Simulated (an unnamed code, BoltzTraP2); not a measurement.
# CdF2: deformation potentials from strained cells

What does a small strain do to the gap and valleys of CdF2? The cell was relaxed beforehand at this level; its volume lies 5.0 % under that of the starting entry.

Program: the unnamed code. Level of theory: DFT LDA, scalar-relativistic, plane waves, PAW. Results are calculated unless marked as measured.

### 1. Set-up

The structure is cubic, space group Fm-3m (No. 225). The conventional cell has a = 5.298 Å, b = 5.298 Å, c = 5.298 Å, α = 90.00°, β = 90.00°, γ = 90.00°. Nearest to Cd lie 8 F at 2.29 Å. F has 4 Cd at 2.29 Å nearest. Farther neighbours and most contacts between anions are not listed.

### 2. Tighter thresholds

The runs that follow take small differences, which need a base closer to rest than an ordinary relaxation gives.

input.yaml reads:

```yaml
crystal:
  lattice:
    - [0.0, 2.6488276257, 2.6488276257]
    - [2.6488276257, 0.0, 2.6488276257]
    - [2.6488276257, 2.6488276257, 0.0]
  atoms:
    - { symbol: Cd, position: [0.0, 0.0, 0.0] }
    - { symbol: F, position: [0.25, 0.25, 0.25] }
    - { symbol: F, position: [0.75, 0.75, 0.75] }
kpoints:
  mp_grid: { grid: [8, 8, 8] }
hamiltonian:
  xc: lda
scf:
  occupations: { method: fixed }
output:
  forces: true
  stress: true
  eigenvalues: true
relax:
  adjacent_minimum: "off"
  f_tol: 0.001
  max_steps: 60
  cell: { stress_tol: 0.01 }
```

Run with:

```
dft run input.yaml --threads 2 --pin off --max-ram 5120MiB --backend cpu --events-out ev --progress --plain --runs-dir out
```

Numbers of over 12 decimals in the logs are rounded to 6 here.

The log of the run:

```text
Engine: dft, aarch64-unknown-linux-gnu
Pseudopotentials: kind: paw
Pseudopotential: Cd, paw, valence charge 20, recommended cutoff 420 eV (normal), Cd.paw
Pseudopotential: F, paw, valence charge 7, recommended cutoff 420 eV (normal), F.paw
Functional definition: SPW92
  exchange = slater_x
  correlation = pw_c
Crystal: 3 atoms, lattice volume = 37.170 Å³
Basis set: ecut = 420 eV, 725 PW (Γ)
[...]
F+E_penalty+E_count = -9706.35155927 eV   max|allowed force component| = 2.467e-17 eV/Å   (the final SCF, on the basis selected at the relaxed cell)
  cell:  # Å, volume = 37.1649 Å³
    - [0, 2.648710, 2.648710]
    - [2.648710, 0, 2.648710]
    - [2.648710, 2.648710, 0]
  atoms:
    - { symbol: Cd, position: [0, 0, 0] }
    - { symbol: F, position: [0.25, 0.25, 0.25] }
    - { symbol: F, position: [0.750000, 0.750000, 0.750000] }
[key lines of the parts left out:]
SCF converged after 4 iterations
Free energy (F): -9706.351559 eV
Fermi energy:    6.809698 eV
P = ⅓ Tr σ = -0.0018 GPa (-0.018 kbar)
```

Elapsed: 1.8 s, on 2 threads of Arm Neoverse V2, shared host; peak memory 0.29 GiB; 3.3 s of CPU time.

Little changed from the start: no atom moved by 0.005 Å and no cell edge by 0.1 %.

Numbers from this step:

```yaml
free_energy: -9706.3516 eV
pressure: -0.001828 GPa
energy_per_atom: -3235.4505 eV
volume_per_atom: 12.39 Å³
vbm_k: 0.25, -0.5, -0.25
cbm_k: 0, 0, 0
gap_on_the_ground_state_mesh: 2.992 eV
direct_gap_on_the_ground_state_mesh: 3.398 eV
```

### 3. Effective masses

The curvature is taken from levels at small steps around each extremum, in 13 directions and at two step lengths.

input.yaml reads:

```yaml
crystal:
  lattice:
    - [0.0, 2.6487099273, 2.6487099273]
    - [2.6487099273, 0.0, 2.6487099273]
    - [2.6487099273, 2.6487099273, 0.0]
  atoms:
    - { symbol: Cd, position: [0.0, 0.0, 0.0] }
    - { symbol: F, position: [0.25, 0.25, 0.25] }
    - { symbol: F, position: [0.75, 0.75, 0.75] }
kpoints:
  mp_grid: { grid: [8, 8, 8] }
hamiltonian:
  xc: lda
scf:
  occupations: { method: gaussian, width: 0.01 }
  n_extra_bands: 9
output:
  eigenvalues: true
  eigenstates:
    kpoints:
      - [0.0, 0.0, 0.0]
      - [0.0, 0.003372442, 0.003372442]
      - [0.003372442, 0.0, 0.003372442]
      - [0.003372442, 0.003372442, 0.0]
      - [0.002384677, 0.002384677, 0.004769354]
      - [-0.002384677, 0.002384677, 0.0]
      - [0.002384677, 0.004769354, 0.002384677]
      - [-0.002384677, 0.0, 0.002384677]
      [... 151 more points cut here ...]
checkpoint:
  read: start.run
  write: ck
  compress: false
  write_wavefunctions: false
  write_every: 100000
```

The log of the run:

```text
[...]
Crystal: 3 atoms, lattice volume = 37.165 Å³
Basis set: ecut = 420 eV, 725 PW (Γ)
Bands: 26, of which v1, the nominal top of the filled ones, is band 17 counted from 1 (16 counted from 0)
Symmetry: 48 space group operations
[...]
k-points: 29 of 512
[...]
--- Band table (eV; the first three rows and the last of 29) ---
  k-point 0: bands = [... 13 lower, 5.6546, 6.4038, 6.4038, 6.4038, 9.8021, 19.3470, 19.3470, 19.3470, ... 5 higher]
  k-point 1: bands = [... 13 lower, 5.5612, 6.2497, 6.3949, 6.3949, 10.4165, 18.6201, 19.6036, 19.6036, ... 5 higher]
  k-point 2: bands = [... 13 lower, 5.2695, 5.6410, 6.4087, 6.4087, 11.7833, 17.4427, 20.2719, 20.2719, ... 5 higher]
  k-point 28: bands = [... 13 lower, 5.1451, 5.1451, 6.0643, 6.8097, 15.0468, 18.0058, 18.5627, 18.5627, ... 5 higher]
[key lines of the parts left out:]
SCF converged after 2 iterations
Free energy (F): -9706.351559 eV
Fermi energy:    8.305951 eV
```

Wall time 2.5 s (2 threads); peak memory 0.31 GiB; 4.8 s of CPU time.

This step gave:

- gap: 2.992 eV
- least direct gap at the extrema: 3.398 eV

Principal masses from central differences at 0.008 and 0.03 1/Å; none where several bands meet, where no mass tensor could be fitted or where the gap at the point is too small for a parabola. Band extrema:

```
      band  point    k1    k2     k3  valleys in the zone  degeneracy  E - E_VBM (eV)  direct gap there (eV)  m1 (m_e)  m2 (m_e)  m3 (m_e)  DOS mass of one valley (m_e)  conductivity mass (m_e)  non-parabolicity (1/eV)
conduction      Γ     0     0      0                    1           1           2.992                  3.398     0.369     0.369     0.369                         0.369                    0.369                        -
   valence      W  0.25  -0.5  -0.25                    6           1               0                  8.237      2.17      2.17      6.47                          3.12                     2.79                        -
   valence      Γ     0     0      0                    1           3         -0.4059                  3.398         -         -         -                             -                        -                        -
```

The refined gap is 2.992 eV, within a few meV of the value on the ground-state mesh.

### 4. Strained cell: uniform, +0.5 %

Uniform scaling of the cell gives the volume potentials and the stiffness against it.

The cell differs from the one that the last finished run ended in (a 3.746 → 3.765 Å, b 3.746 → 3.765 Å, c 3.746 → 3.765 Å).

input.yaml reads:

```yaml
crystal:
  lattice:
    - [0.0, 2.661953477, 2.661953477]
    - [2.661953477, 0.0, 2.661953477]
    - [2.661953477, 2.661953477, 0.0]
  atoms:
    - { symbol: Cd, position: [0.0, 0.0, 0.0] }
    - { symbol: F, position: [0.25, 0.25, 0.25] }
    - { symbol: F, position: [0.75, 0.75, 0.75] }
kpoints:
  mp_grid: { grid: [6, 6, 6] }
hamiltonian:
  xc: lda
scf:
  occupations: { method: gaussian, width: 0.01 }
  n_extra_bands: 6
output:
  forces: true
  stress: true
  eigenvalues: true
  eigenstates:
    kpoints:
      - [0.0, 0.0, 0.0]
      - [-0.250000142, 0.5, 0.249999858]
      - [0.5, -0.250000142, 0.249999858]
      - [-0.250000142, 0.249999858, 0.5]
  write_potential: true
  volumetric_format: npy
```

The log of the run:

```text
[...]
Crystal: 3 atoms, lattice volume = 37.725 Å³
Basis set: ecut = 420 eV, 725 PW (Γ)
Bands: 23, of which v1, the nominal top of the filled ones, is band 17 counted from 1 (16 counted from 0)
Symmetry: 48 space group operations
[...]
k-points: 16 of 216
[...]
k-point 0: bands = [... 13 lower, 5.4543, 6.1383, 6.1383, 6.1383, 9.5044, 19.0386, 19.0386, 19.0386, ... 2 higher]
  k-point 1: bands = [... 13 lower, 5.2812, 5.8417, 6.1357, 6.1357, 10.5184, 17.9181, 19.4713, 19.4713, ... 2 higher]
  k-point 2: bands = [... 13 lower, 4.8175, 4.8652, 6.1783, 6.1783, 12.4607, 16.4263, 20.4485, 20.4485, ... 2 higher]
  k-point 15: bands = [... 13 lower, 4.2022, 5.6677, 5.8786, 6.5443, 14.6572, 17.1675, 17.8067, 19.3572, ... 2 higher]
[key lines of the parts left out:]
SCF converged after 6 iterations
Free energy (F): -9706.348180 eV
Fermi energy:    8.024382 eV
P = ⅓ Tr σ = -1.8301 GPa (-18.301 kbar)
```

Run time: 0.66 s. Hardware: 2 threads; peak memory 0.33 GiB.

From the run's Fermi level; bands 1 to 17 are filled. Levels at the listed points:

```
   k1     k2    k3  band 15 (eV)  band 16 (eV)  band 17 (eV)  band 18 (eV)  band 19 (eV)  band 20 (eV)
    0      0     0        -1.886        -1.886        -1.886          1.48         11.01         11.01
-0.25    0.5  0.25        -3.094        -2.168        -1.458         6.653         9.703         10.19
  0.5  -0.25  0.25        -3.094        -2.168        -1.458         6.653         9.703         10.19
-0.25   0.25   0.5        -3.094        -2.168        -1.458         6.653         9.703         10.19
```

The pressure is -1.83 GPa.

The run ends at a pressure of -1.83 GPa.

### 5. Strained cell: uniform, -0.5 %

The same strain reversed: the difference of the two runs gives the linear term.

The cell differs from the one that the last finished run ended in (a 3.765 → 3.727 Å, b 3.765 → 3.727 Å, c 3.765 → 3.727 Å).

input.yaml: that of step 4 with these lines changed.

```diff
@@ -2,5 +2,5 @@
   lattice:
-    - [0.0, 2.661953477, 2.661953477]
-    - [2.661953477, 0.0, 2.661953477]
-    - [2.661953477, 2.661953477, 0.0]
+    - [0.0, 2.6354663777, 2.6354663777]
+    - [2.6354663777, 0.0, 2.6354663777]
+    - [2.6354663777, 2.6354663777, 0.0]
   atoms:
```

The log of the run:

```text
[...]
Crystal: 3 atoms, lattice volume = 36.610 Å³
Basis set: ecut = 420 eV, 725 PW (Γ)
Bands: 23, of which v1, the nominal top of the filled ones, is band 17 counted from 1 (16 counted from 0)
Symmetry: 48 space group operations
[...]
k-points: 16 of 216
[...]
k-point 0: bands = [... 13 lower, 5.8593, 6.6764, 6.6764, 6.6764, 10.1066, 19.6607, 19.6607, 19.6607, ... 2 higher]
  k-point 1: bands = [... 13 lower, 5.6928, 6.3511, 6.6612, 6.6612, 11.1387, 18.5362, 20.1173, 20.1173, ... 2 higher]
  k-point 2: bands = [... 13 lower, 5.2117, 5.3121, 6.6968, 6.6968, 13.1284, 17.0376, 21.1575, 21.1575, ... 2 higher]
  k-point 15: bands = [... 13 lower, 4.6101, 6.1289, 6.3002, 7.0376, 15.4017, 17.8549, 18.3671, 20.0908, ... 2 higher]
[key lines of the parts left out:]
SCF converged after 6 iterations
Free energy (F): -9706.348206 eV
Fermi energy:    8.572121 eV
P = ⅓ Tr σ = 1.9792 GPa (19.792 kbar)
```

The job ended after 1.1 s (2 threads; peak memory 0.33 GiB; 1.6 s of CPU time).

From the run's Fermi level; bands 1 to 17 are filled. Levels at the listed points:

```
   k1     k2    k3  band 15 (eV)  band 16 (eV)  band 17 (eV)  band 18 (eV)  band 19 (eV)  band 20 (eV)
    0      0     0        -1.896        -1.896        -1.896         1.534         11.09         11.09
-0.25    0.5  0.25        -3.206        -2.296        -1.512         6.852         9.717         10.35
  0.5  -0.25  0.25        -3.206        -2.296        -1.512         6.852         9.717         10.35
-0.25   0.25   0.5        -3.206        -2.296        -1.512         6.852         9.717         10.35
```

The pressure is 1.98 GPa.

The run ends at a pressure of 1.98 GPa.

### 6. Strained cell: along z, +0.5 %

A stretch along z lowers the symmetry: it can split degenerate edges and shift valleys on the z axis against those on x and y.

The cell differs from the one that the last finished run ended in (a 3.727 → 3.755 Å, b 3.727 → 3.755 Å, c 3.727 → 3.746 Å).

input.yaml: that of step 5 with these lines changed.

```diff
@@ -2,5 +2,5 @@
   lattice:
-    - [0.0, 2.6354663777, 2.6354663777]
-    - [2.6354663777, 0.0, 2.6354663777]
-    - [2.6354663777, 2.6354663777, 0.0]
+    - [0.0, 2.6487099273, 2.661953477]
+    - [2.6487099273, 0.0, 2.661953477]
+    - [2.6487099273, 2.6487099273, 0.0]
   atoms:
```

The log of the run:

```text
[...]
Crystal: 3 atoms, lattice volume = 37.351 Å³
Basis set: ecut = 420 eV, 725 PW (Γ)
Bands: 23, of which v1, the nominal top of the filled ones, is band 17 counted from 1 (16 counted from 0)
Symmetry: 16 space group operations
[...]
k-points: 30 of 216
[...]
k-point 0: bands = [... 13 lower, 5.6029, 6.3094, 6.3094, 6.3251, 9.7021, 19.2404, 19.2404, 19.2511, ... 2 higher]
  k-point 1: bands = [... 13 lower, 5.4281, 6.0084, 6.3057, 6.3102, 10.7222, 18.1218, 19.6841, 19.6850, ... 2 higher]
  k-point 2: bands = [... 13 lower, 4.9538, 5.0114, 6.3475, 6.3488, 12.6800, 16.6274, 20.6722, 20.6924, ... 2 higher]
  k-point 29: bands = [... 13 lower, 3.5624, 6.0758, 6.6352, 6.6352, 14.8468, 16.3597, 18.2910, 21.0734, ... 2 higher]
[key lines of the parts left out:]
SCF converged after 6 iterations
Free energy (F): -9706.351136 eV
Fermi energy:    8.206095 eV
P = ⅓ Tr σ = -0.6256 GPa (-6.256 kbar)
```

The job ended after 1.4 s (2 threads; peak memory 0.33 GiB).

From the run's Fermi level; bands 1 to 17 are filled. Levels at the listed points:

```
   k1     k2    k3  band 15 (eV)  band 16 (eV)  band 17 (eV)  band 18 (eV)  band 19 (eV)  band 20 (eV)
    0      0     0        -1.897        -1.897        -1.881         1.496         11.03         11.03
-0.25    0.5  0.25        -3.131        -2.218        -1.479         6.718         9.697         10.24
  0.5  -0.25  0.25        -3.131        -2.218        -1.479         6.718         9.697         10.24
-0.25   0.25   0.5        -3.131        -2.198        -1.475         6.715         9.726         10.23
```

At this level the gap is 2.99 eV on the k-mesh of the self-consistent run, which can miss the band edges.

### 7. Strained cell: along z, -0.5 %

The opposite sign, so that central differences cancel the even orders.

The cell differs from the one that the last finished run ended in (a 3.755 → 3.736 Å, b 3.755 → 3.736 Å, γ 59.8 → 60.2°).

input.yaml: that of step 6 with these lines changed.

```diff
@@ -2,4 +2,4 @@
   lattice:
-    - [0.0, 2.6487099273, 2.661953477]
-    - [2.6487099273, 0.0, 2.661953477]
+    - [0.0, 2.6487099273, 2.6354663777]
+    - [2.6487099273, 0.0, 2.6354663777]
     - [2.6487099273, 2.6487099273, 0.0]
```

The log of the run:

```text
[...]
Crystal: 3 atoms, lattice volume = 36.979 Å³
Basis set: ecut = 420 eV, 725 PW (Γ)
Bands: 23, of which v1, the nominal top of the filled ones, is band 17 counted from 1 (16 counted from 0)
Symmetry: 16 space group operations
[...]
k-points: 30 of 216
[...]
k-point 0: bands = [... 13 lower, 5.7537, 6.4832, 6.4993, 6.4993, 9.9028, 19.4444, 19.4548, 19.4548, ... 2 higher]
  k-point 1: bands = [... 13 lower, 5.5660, 6.1782, 6.4808, 6.4854, 10.9289, 18.3278, 19.8997, 19.9001, ... 2 higher]
  k-point 2: bands = [... 13 lower, 5.0850, 5.1602, 6.5202, 6.5213, 12.9023, 16.8312, 20.9081, 20.9291, ... 2 higher]
  k-point 29: bands = [... 13 lower, 3.7415, 6.2587, 6.7900, 6.7900, 15.0771, 16.5619, 18.4785, 21.2944, ... 2 higher]
[key lines of the parts left out:]
SCF converged after 6 iterations
Free energy (F): -9706.351003 eV
Fermi energy:    8.389037 eV
P = ⅓ Tr σ = 0.6431 GPa (6.431 kbar)
```

Wall time 1.4 s (2 threads); peak memory 0.33 GiB.

From the run's Fermi level; bands 1 to 17 are filled. Levels at the listed points:

```
   k1     k2    k3  band 15 (eV)  band 16 (eV)  band 17 (eV)  band 18 (eV)  band 19 (eV)  band 20 (eV)
    0      0     0        -1.906         -1.89         -1.89         1.514         11.06         11.07
-0.25    0.5  0.25        -3.167        -2.248        -1.495         6.781         9.721         10.28
  0.5  -0.25  0.25        -3.167        -2.248        -1.495         6.781         9.721         10.28
-0.25   0.25   0.5        -3.172        -2.268          -1.5         6.785         9.691          10.3
```

The run ends at a pressure of 0.64 GPa.

### 8. Strained cell: shear along [111], +0.5 %

A shear along [111] gives the trigonal potential and C44. The ions follow it, since the sublattices can shift against each other.

The cell differs from the one that the last finished run ended in (a 3.736 → 3.765 Å, b 3.736 → 3.765 Å, c 3.746 → 3.765 Å, α 59.9 → 59.3°, β 59.9 → 59.3°, γ 60.2 → 59.3°).

input.yaml, the sections that differ from step 7:

```yaml
crystal:
  lattice:
    - [0.0264870993, 2.661953477, 2.661953477]
    - [2.661953477, 0.0264870993, 2.661953477]
    - [2.661953477, 2.661953477, 0.0264870993]
  atoms:
    - { symbol: Cd, position: [0.0, 0.0, 0.0] }
    - { symbol: F, position: [0.25, 0.25, 0.25] }
    - { symbol: F, position: [0.75, 0.75, 0.75] }
relax:
  adjacent_minimum: "off"
  f_tol: 0.002
  max_steps: 30
# kpoints, hamiltonian, scf, output: as in step 7
```

The log of the run:

```text
[...]
k-point 31: bands = [... 13 lower, 4.7046, 4.7046, 6.5002, 6.5002, 14.0748, 15.7016, 21.4759, 21.4759, ... 2 higher]
--- Relaxed structure (3 steps of the walk, 3 accepted, 0 SCFs on fresh bases) ---
  F+E_penalty+E_count = -9706.35072650 eV   max|allowed force component| = 1.119e-5 eV/Å
  atoms:
    - { symbol: Cd, position: [0, 0, 0] }
    - { symbol: F, position: [0.249393, 0.249393, 0.249393] }
    - { symbol: F, position: [0.750607, 0.750607, 0.750607] }
[key lines of the parts left out:]
SCF converged after 5 iterations
Free energy (F): -9706.350727 eV
Fermi energy:    8.296826 eV
P = ⅓ Tr σ = 0.0228 GPa (0.228 kbar)
```

The job ended after 2.5 s (2 threads; peak memory 0.33 GiB).

From the run's Fermi level; bands 1 to 17 are filled. Levels at the listed points:

```
   k1     k2    k3  band 15 (eV)  band 16 (eV)  band 17 (eV)  band 18 (eV)  band 19 (eV)  band 20 (eV)
    0      0     0        -1.931        -1.873        -1.873         1.507         10.86         11.15
-0.25    0.5  0.25        -3.133        -2.232        -1.486         6.752         9.711         10.25
  0.5  -0.25  0.25        -3.133        -2.232        -1.486         6.752         9.711         10.25
-0.25   0.25   0.5        -3.133        -2.232        -1.486         6.752         9.711         10.25
```

(Part 1 of 2 ends here.)

[Launcher and loader lines and one remark on files are left out of these logs.]

[Logs are printed without paths, hosts, clocks, repeated set-up lines and the standing remarks that a program may print on its own settings, such as how far it seeks lower states.]

[Hosts, paths, dates, database ids (printed as entryN), source tags and the programs' standing remarks are cut or masked in the printed files.]
